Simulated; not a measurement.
# C_Si (−1) in a 54-atom cell of SiC (F-43m), part 2 of 2

Wanted: the geometry of C_Si at charge −1 in SiC (F-43m), and the states that it brings. We take a cell of 54 host atoms with 1 Si taken out and 1 C put in.

Plane-wave PAW DFT, r2SCAN and PBEsol; relaxation and single points of a defect supercell at fixed charge in a uniform background.

So far. Step 2 (Relaxing the atoms, r2SCAN): Among the atoms that came to bonding distance: C18–C35 1.70 Å (from 1.89); C30–C35 1.70 Å (from 1.89); C34–C35 1.70 Å (from 1.89).

## 3. Single point (continued)

Valence density in the ac plane at fractional y = 0.667, through the centre, with atoms of Si and C within 0.45 Å of it. It is the smooth field of the valence electrons, not physical close to the nuclei.

Ten even steps from '_' (0.1 e/Å³) to '@' (1.5 e/Å³), each cell a mean:
```
____............____......__......____......__....__
..::::..______....::::..________..::::::..________..
::----::________..----::..________::----::..________
..--====::______..--++==::________..--====::________
..--++**==::......--++**==::..__..::--++++==::..__..
::--++****==----====++****==::....::--++**++==::....
..--==++++++**%%%%##++++++====::__..--========--::__
__..::--::::==%%@@@@##--::::--::____..::::::::::::__
____..........==%%@@##--..........____......__......
::::::..______..==##**--..______....::::..________..
::----::________..==++--..________::----::..______..
::====--..______..--++++--..______::--====::______..
::==++++--::......--++**++--......::--++++==::..__..
::==++**++--::..::--++****++--::..::--++**++==::....
..--========--..__::--==------::__..::========--::__
__..::::::::::..____..::....::::____..::::::::::..__
____............____......____....____............__
::::::..______....::::..________..::::::..________..
::----::________..----::..________::----::________..
::====--..______..::====::..______..--==--::______..
::==++++--::..__..::==++==--......::--++++==::..__..
::==++**++--::....--==++++==--::..::--++**++==::....
..--========--....::--========::__..--========--::__
__..::::::::::..____::::::::::::______::::::::::::__
```
Columns run along a (9.2 Å), rows up along c (9.2 Å). Atoms in or near the plane, at fractional coordinates: Si at (0.00, 0.00), Si at (0.00, 0.33), Si at (0.00, 0.67), Si at (0.33, 0.00), Si at (0.33, 0.34), C at (0.33, 0.67), Si at (0.67, 0.00), Si at (0.66, 0.34), Si at (0.66, 0.67).

## 4. Levels and charges at this geometry, PBEsol

PBEsol on the same structure is run to see how far the result rests on the functional, though not on the errors that semilocal functionals share. This run also reports how far each state near the gap is spread, and the spin density at the nuclei.

File qm1_M1.pbesol/input.yaml:

```yaml
crystal:
  checkpoint: "../qm1_M1.relax.run"
  host: checkpoint
total_charge: -1
basis:
  ecutwfc: 420
  xc_grid: 2
hamiltonian:
  xc: pbesol
kpoints:
  mp_grid: { grid: [2, 2, 2], shift: [0.5, 0.5, 0.5] }
magnetization:
  spin_polarized: true
  initial_magnetization: 1
  spin_locking: { lock_magnetization: hard }
scf:
  occupations: { method: fermi_dirac, width: 0.01 }
  max_iter: 60
output:
  forces: true
  eigenvalues: true
  charged_corrections:
    epsilon: 7.01
    static_epsilon: 10.34
    defect_position: [0.333333, 0.666667, 0.666667]
  eigenstates: { localisation: true }
  populations: true
  efg: {}
checkpoint:
  write: "../qm1_M1.pbesol.run"
  compress: false
  write_wavefunctions: false
  write_every: 100000
```

On the command line:

```bash
> dft run input.yaml --threads 4 --pin off --max-ram 7536MiB --backend cpu --events-out ev --progress --plain --runs-dir out
```

Run time: 66 s. Hardware: 4 threads of Arm Neoverse V1, shared host; peak memory 2.2 GiB.

Under PBEsol at a 2×2×2 shifted mesh the largest force component on this structure is 0.21 eV/Å, so it isn't at rest in these settings.

The atoms' spheres hold 0.17 of the 1 μB, none over 0.01 μB.

Isotropic hyperfine couplings from the contact spin densities (Fermi contact term with core polarisation, no dipolar part), the largest:

```
atom  isotope  distance from the centre (Å)  contact spin density (e/Å³)  A (MHz)
 C10      13C                          5.66                        0.210     35.0
 C36      13C                          1.70                        0.183     30.5
 C35      13C                          0.00                        0.176     29.3
 C38      13C                          5.66                        0.175     29.1
 C30      13C                          1.70                        0.151     25.2
```

From the caveats of place-levels on the r2SCAN run of this state at a 2×2×2 shifted mesh, each cut to its opening words:

- charge −1 (1 μB): it parts from the run at its places by a charge that spreads by about 3.6 Å along one vector (1.3 Å or more is wide), by its potential at epsilon 7.01, taken [...]
- charge −1 (1 μB): a band-filling correction moves a carrier to the host's band edge, which changes its energy by -0.785 eV
- charge −1 (1 μB): its alignment with the host at atomic sites is doubtful: the mean over the far sites moves by -0.1988 eV from their farther parts to their nearer, more than [...]
- charge −1 (1 μB): flagged: stability check not made

## 5. Summary of results

```json
{
 "charge": "−1",
 "total moment": "1.00 μB, locked in the input",
 "energy gained in the first finished relaxation of this state as set up": "2.54 eV, from the randomly displaced start",
 "largest displacement from the ideal sites (r2SCAN)": "0.19 Å",
 "neighbours of C35 (r2SCAN)": "C 1.70, C 1.70, C 1.70, C 1.70, Si 3.04, Si 3.04, Si 3.04, Si 3.05, Si 3.05, Si 3.05, Si 3.05, Si 3.05, Si 3.05, Si 3.05 Å",
 "move of C35 off its site": "0.00 Å",
 "states at the filling edge (r2SCAN, 2×2×2 shifted mesh)": "highest filled above lowest empty",
 "states at the filling edge (PBEsol, 2×2×2 shifted mesh)": "highest filled above lowest empty"
}
```

At charge −1 the cell relaxes by 2.54 eV from its start (a figure that depends in part on that start) in its first finished relaxation; after the last one (r2SCAN) atoms stand up to 0.19 Å from the ideal sites. place-levels (r2SCAN) holds charge −1 at 1 μB, and puts (0/−1) at 1.76 eV (with band filling) (no change of the lowest state) and (−1/−2) at 1.74 eV (with band filling) (no change of the lowest state) above the valence top, with a gap of 1.71 eV. The energy fell by 2.538 eV from the randomly displaced start; against the sites as typed, C34 ends farthest off, by 0.19 Å, once the mean shift is taken out. Against a neutral run at the same places, place-levels reads the difference in charge as wide (3.64 Å where it is widest against the cell, wide from 1.31 Å); the carrier so read can be that of either run. Under r2SCAN at a 2×2×2 shifted mesh, the highest filled level lies above the lowest empty one, over k-points or spin channels, which fixed occupations don't describe. Under r2SCAN at a 2×2×2 shifted mesh, the place-levels run that reads this state adds a band-filling term of -0.78 eV, which it does where it finds carriers beyond a band edge of the host. Under r2SCAN the spin or a carrier reads as spread out; as far as it is, those hyperfine couplings shrink as the cell grows and aren't those of a centre alone. Under PBEsol at a 2×2×2 shifted mesh, the highest filled level lies above the lowest empty one, over k-points or spin channels, under a smearing of 0.01 eV. Under PBEsol at a 2×2×2 shifted mesh, the place-levels run that reads this state adds a band-filling term of -0.80 eV, which it does where it finds carriers beyond a band edge of the host. Limits (r2SCAN results): r2SCAN makes the gap too small and tends to spread out bound carriers.

[Logs are printed without paths, hosts, clocks, repeated set-up lines and the standing remarks that a program may print on its own settings, such as how far it seeks lower states.]

[Hosts, paths, dates, database ids (printed as entryN), source tags and the programs' standing remarks are cut or masked in the printed files.]

[A defect's name tells the site on which it was built; relaxed atoms can leave that site.]

[For some hosts the program warned that the k-mesh of the response run may be too coarse for force constants and the static dielectric constant; such warnings are not shown here.]
